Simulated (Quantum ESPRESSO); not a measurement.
# Collinear magnetic orders of PRu with Quantum ESPRESSO, part 2 of 2

Does PRu prefer parallel or opposed moments?

Quantum ESPRESSO 7.5; PBEsol; plane waves with GBRV 1.5 PBEsol potentials, no spin-orbit coupling.

So far: The starting structure; Run 1, typed as ferro ++++.

**3. Start 2: antiferro +−+−**

Input file pw.in:

```
&CONTROL
  calculation = 'scf'
  prefix = 'pwscf'
  outdir = './tmp'
  pseudo_dir = './pseudo'
  disk_io = 'nowf'
/
&SYSTEM
  ibrav = 0
  celldm(1) = 8
  nat = 8
  ntyp = 3
  ecutwfc = 40
  ecutrho = 280
  nbnd = 55
  occupations = 'smearing'
  smearing = 'fd'
  degauss = 0.00734986
  nspin = 2
  starting_magnetization(1) = 0
  starting_magnetization(2) = 0.0938
  starting_magnetization(3) = -0.0938
/
&ELECTRONS
  conv_thr = 1.6d-08
  electron_maxstep = 150
  mixing_beta = 0.3
/
ATOMIC_SPECIES
P      30.9738 p_pbesol_v1.5.uspp.F.UPF
Ru1   101.0700 ru_pbesol_v1.2.uspp.F.UPF
Ru2   101.0700 ru_pbesol_v1.2.uspp.F.UPF
CELL_PARAMETERS alat
   1.3070732433512    0.0000000000000    0.0000000000000
   0.0000000000000    0.7523317058016    0.0000000000000
   0.0000000000000    0.0000000000000    1.4483009333578
ATOMIC_POSITIONS crystal
P       0.6897115700    0.2500000000    0.0658552800
P       0.3102884300    0.7500000000    0.9341447200
P       0.1897115700    0.2500000000    0.4341447200
P       0.8102884300    0.7500000000    0.5658552800
Ru1     0.4860591900    0.2500000000    0.7071238800
Ru2     0.5139408100    0.7500000000    0.2928761200
Ru1     0.9860591900    0.2500000000    0.7928761200
Ru2     0.0139408100    0.7500000000    0.2071238800
K_POINTS automatic
6 8 4 0 0 0
```

Command:

```sh
$ OMP_NUM_THREADS=1 mpirun -n 4 pw.x -nk 4 -in pw.in > pw.out
```

Log:

```text
[banner, memory and clock lines left out]
Program PWSCF v.7.5 starts

     Message from routine setup:
     using ibrav=0 with symmetry is DISCOURAGED, use correct ibrav instead

     bravais-lattice index     =            0
     lattice parameter (alat)  =       8.0000  a.u.
     unit-cell volume          =     729.1856 (a.u.)^3
     number of atoms/cell      =            8
     number of atomic types    =            3
     number of electrons       =        84.00
     number of Kohn-Sham states=           55
     kinetic-energy cutoff     =      40.0000  Ry
     charge density cutoff     =     280.0000  Ry
     scf convergence threshold =      1.6E-08
     mixing beta               =       0.3000
     number of iterations used =            8  plain     mixing
     Exchange-correlation= SLA  PW   PSX  PSC
                           (   1   4  10   8   0   0   0)

     celldm(1)=   8.000000  celldm(2)=   0.000000  celldm(3)=   0.000000
     celldm(4)=   0.000000  celldm(5)=   0.000000  celldm(6)=   0.000000

     crystal axes: (cart. coord. in units of alat)
               a(1) = (   1.307073   0.000000   0.000000 )
               a(2) = (   0.000000   0.752332   0.000000 )
               a(3) = (   0.000000   0.000000   1.448301 )

     reciprocal axes: (cart. coord. in units 2 pi/alat)
               b(1) = (  0.765068  0.000000  0.000000 )
               b(2) = (  0.000000  1.329201  0.000000 )
               b(3) = (  0.000000  0.000000  0.690464 )

     PseudoPot. # 1 for P  read from file:
     p_pbesol_v1.5.uspp.F.UPF
     Pseudo is Ultrasoft + core correction, Zval =  5.0

     PseudoPot. # 2 for Ru read from file:
     ru_pbesol_v1.2.uspp.F.UPF
     Pseudo is Ultrasoft + core correction, Zval = 16.0

     PseudoPot. # 3 for Ru read from file:
     ru_pbesol_v1.2.uspp.F.UPF
     Pseudo is Ultrasoft + core correction, Zval = 16.0

     atomic species   valence    mass     pseudopotential
     P                 5.00    30.97380     P ( 1.00)
     Ru1              16.00   101.07000     Ru( 1.00)
     Ru2              16.00   101.07000     Ru( 1.00)

     Starting magnetic structure
     atomic species   magnetization
     P               0.000
     Ru1             0.094
     Ru2            -0.094

      4 Sym. Ops. (no inversion) found ( 3 have fractional translation)

   Cartesian axes

     site n.     atom                  positions (alat units)
         1        P      tau(   1) = (   0.9015035   0.1880829   0.0953783  )
         2        P      tau(   2) = (   0.4055697   0.5642488   1.3529227  )
         3        P      tau(   3) = (   0.2479669   0.1880829   0.6287722  )
         4        P      tau(   4) = (   1.0591063   0.5642488   0.8195287  )
         5        Ru1    tau(   5) = (   0.6353150   0.1880829   1.0241282  )
         6        Ru2    tau(   6) = (   0.6717583   0.5642488   0.4241728  )
         7        Ru1    tau(   7) = (   1.2888516   0.1880829   1.1483232  )
         8        Ru2    tau(   8) = (   0.0182217   0.5642488   0.2999777  )

     number of k points=    60  Fermi-Dirac smearing, width (Ry)=  0.0073
                       cart. coord. in units 2pi/alat
        k(    1) = (   0.0000000   0.0000000   0.0000000), wk =   0.0052083
        k(    2) = (   0.0000000   0.0000000   0.1726161), wk =   0.0104167
        k(    3) = (   0.0000000   0.0000000  -0.3452321), wk =   0.0052083
        k(    4) = (   0.0000000   0.1661501   0.0000000), wk =   0.0104167
        k(    5) = (   0.0000000   0.1661501   0.1726161), wk =   0.0208333
        [... 55 further k-points ...]

     Dense  grid:    57675 G-vectors     FFT dimensions: (  60,  36,  64)

     Smooth grid:    24917 G-vectors     FFT dimensions: (  48,  30,  48)

     Generating pointlists ...
     new r_m :   0.2268 (alat units)  1.8147 (a.u.) for type    1
     new r_m :   0.2268 (alat units)  1.8147 (a.u.) for type    2
     new r_m :   0.2268 (alat units)  1.8147 (a.u.) for type    3

     Initial potential from superposition of free atoms

     starting charge      79.9993, renormalised to      84.0000

     negative rho (up, down):  1.474E-01 1.474E-01
     Starting wfcs are   68 randomized atomic wfcs

     Self-consistent Calculation

     iteration #  1     ecut=    40.00 Ry     beta= 0.30
     Davidson diagonalization with overlap
     ethr =  1.00E-02,  avg # of iterations =  4.4

     negative rho (up, down):  1.472E-01 1.472E-01

     total energy              =    -837.90685328 Ry
     estimated scf accuracy    <       6.49611260 Ry

     total magnetization       =    -0.00 Bohr mag/cell
     absolute magnetization    =     2.17 Bohr mag/cell

     iteration #  2     ecut=    40.00 Ry     beta= 0.30
     Davidson diagonalization with overlap
     ethr =  7.73E-03,  avg # of iterations =  2.0

     negative rho (up, down):  1.466E-01 1.466E-01

     total energy              =    -839.21736310 Ry
     estimated scf accuracy    <       0.63197546 Ry

     total magnetization       =     0.00 Bohr mag/cell
     absolute magnetization    =     1.91 Bohr mag/cell

     [... further iterations left out ...]

     iteration # 16     ecut=    40.00 Ry     beta= 0.30
     Davidson diagonalization with overlap
     ethr =  6.12E-11,  avg # of iterations =  2.9

     negative rho (up, down):  1.460E-01 1.460E-01

     total energy              =    -839.28170303 Ry
     estimated scf accuracy    <       0.00000008 Ry

     total magnetization       =     0.00 Bohr mag/cell
     absolute magnetization    =     0.00 Bohr mag/cell

     iteration # 17     ecut=    40.00 Ry     beta= 0.30
     Davidson diagonalization with overlap
     ethr =  6.12E-11,  avg # of iterations =  1.2

     negative rho (up, down):  1.460E-01 1.460E-01

     Magnetic moment per site  (integrated on atomic sphere of radius R)
     atom   1 (R=0.227)  charge=  2.8014  magn= -0.0000
     atom   2 (R=0.227)  charge=  2.8014  magn=  0.0000
     atom   3 (R=0.227)  charge=  2.8014  magn= -0.0000
     atom   4 (R=0.227)  charge=  2.8014  magn=  0.0000
     atom   5 (R=0.227)  charge= 12.9556  magn= -0.0006
     atom   6 (R=0.227)  charge= 12.9557  magn=  0.0006
     atom   7 (R=0.227)  charge= 12.9556  magn= -0.0006
     atom   8 (R=0.227)  charge= 12.9557  magn=  0.0006

     End of self-consistent calculation

     Number of k-points >= 100: set verbosity='high' to print the bands.

     the Fermi energy is    17.9387 ev

!    total energy              =    -839.28170305 Ry
     estimated scf accuracy    <       0.00000001 Ry
     smearing contrib. (-TS)   =      -0.01033215 Ry
     internal energy E=F+TS    =    -839.27137090 Ry

     The total energy is F=E-TS. E is the sum of the following terms:
     one-electron contribution =    -239.77950829 Ry
     hartree contribution      =     171.27447780 Ry
     xc contribution           =    -127.49737166 Ry
     ewald contribution        =    -643.26896874 Ry

     total magnetization       =     0.00 Bohr mag/cell
     absolute magnetization    =     0.00 Bohr mag/cell

     convergence has been achieved in  17 iterations
```

Run time: 3.5 min. Hardware: 4 MPI ranks of Arm Neoverse V1, shared host; peak memory 0.84 GiB.

Spin moment in the atom's sphere by atom:

```csv
atom,spin moment in the atom's sphere (μB)
P1,0.0000
P2,0.0000
P3,0.0000
P4,0.0000
Ru5,-0.0006
Ru6,0.0006
Ru7,-0.0006
Ru8,0.0006
```

This step gave:

- smearing term TS: 0.1406 eV
- magnetization: 0 μB
- absolute magnetization: 0 μB
- final state: non-magnetic

**4. Start 3: antiferro +−−+**

Changes to pw.in since step 3:

```diff
@@ -43,4 +43,4 @@
 Ru2     0.5139408100    0.7500000000    0.2928761200
-Ru1     0.9860591900    0.2500000000    0.7928761200
-Ru2     0.0139408100    0.7500000000    0.2071238800
+Ru2     0.9860591900    0.2500000000    0.7928761200
+Ru1     0.0139408100    0.7500000000    0.2071238800
 K_POINTS automatic
```

Log:

```text
     [... lines left out ...]
Program PWSCF v.7.5 starts
     [... lines left out ...]
     number of atoms/cell      =            8
     [... lines left out ...]
     number of electrons       =        84.00
     number of Kohn-Sham states=           55
     kinetic-energy cutoff     =      40.0000  Ry
     charge density cutoff     =     280.0000  Ry
     scf convergence threshold =      1.6E-08
     [... lines left out ...]
      4 Sym. Ops. (no inversion) found ( 3 have fractional translation)
     [... lines left out ...]
     number of k points=    60  Fermi-Dirac smearing, width (Ry)=  0.0073
     [... lines left out ...]
     iteration # 17     ecut=    40.00 Ry     beta= 0.30
     [... lines left out ...]
     Magnetic moment per site  (integrated on atomic sphere of radius R)
     atom   1 (R=0.227)  charge=  2.8013  magn= -0.0000
     atom   2 (R=0.227)  charge=  2.8013  magn=  0.0000
     atom   3 (R=0.227)  charge=  2.8013  magn=  0.0000
     atom   4 (R=0.227)  charge=  2.8013  magn= -0.0000
     atom   5 (R=0.227)  charge= 12.9557  magn= -0.0005
     atom   6 (R=0.227)  charge= 12.9557  magn=  0.0004
     atom   7 (R=0.227)  charge= 12.9557  magn=  0.0004
     atom   8 (R=0.227)  charge= 12.9557  magn= -0.0005
     [... lines left out ...]
     the Fermi energy is    17.9386 ev
!    total energy              =    -839.28170306 Ry
     estimated scf accuracy    <       0.00000001 Ry
     smearing contrib. (-TS)   =      -0.01033199 Ry
     [... lines left out ...]
     total magnetization       =    -0.00 Bohr mag/cell
     absolute magnetization    =     0.00 Bohr mag/cell
     convergence has been achieved in  17 iterations
```

Run time: 3.5 min. Hardware: 4 MPI ranks; peak memory 0.81 GiB; 14 min of CPU time.

Spin moment in the atom's sphere by atom:

```csv
atom,spin moment in the atom's sphere (μB)
P1,0.0000
P2,0.0000
P3,0.0000
P4,0.0000
Ru5,-0.0005
Ru6,0.0004
Ru7,0.0004
Ru8,-0.0005
```

This step gave:

```
smearing term TS       : 0.1406 eV
magnetization          : 0 μB
absolute magnetization : 0 μB
final state            : non-magnetic
```

**5. Energies of the orders**

An order is kept where moments of 0.15 μB or more survive with the typed signs; meshes match where a doubled cell samples the same k points as the first cell.

Orders:

```csv
start,final state,typed order kept,energy over the lowest (meV a seeded atom),largest site moment (μB),net moment (μB a cell of the first run),mesh matched,CPU time (s)
ferro ++++,non-magnetic,no,0,0,6.00e-4,yes,789.2
antiferro +-+-,non-magnetic,no,0,6.11e-4,0,yes,846.8
antiferro +--+,non-magnetic,no,0,0,0,yes,834.7
```

**6. What came out**

* lowest state found: non-magnetic (from ferro ++++, antiferro +-+- and antiferro +--+)
* largest site moment: 0 μB

The lowest state carries no moment, and no start kept one. This is the lowest of 3 collinear or spinless starts, no proof of the ground state. Energies are free energies at an electronic temperature of 1160 K, which lowers moments and differences where the moments are itinerant.

[Logs and program files are shortened in this print: banners, set-up blocks, solver, clock and traceback lines can be left out without a mark of their own.]

[Logs are printed without paths, hosts, clocks, repeated set-up lines and the standing remarks that a program may print on its own settings, such as how far it seeks lower states.]

[Hosts, paths, dates, database ids (printed as entryN), source tags and the programs' standing remarks are cut or masked in the printed files.]

[Where a cell is said to come from a database of computed structures, the database is the Materials Project.]
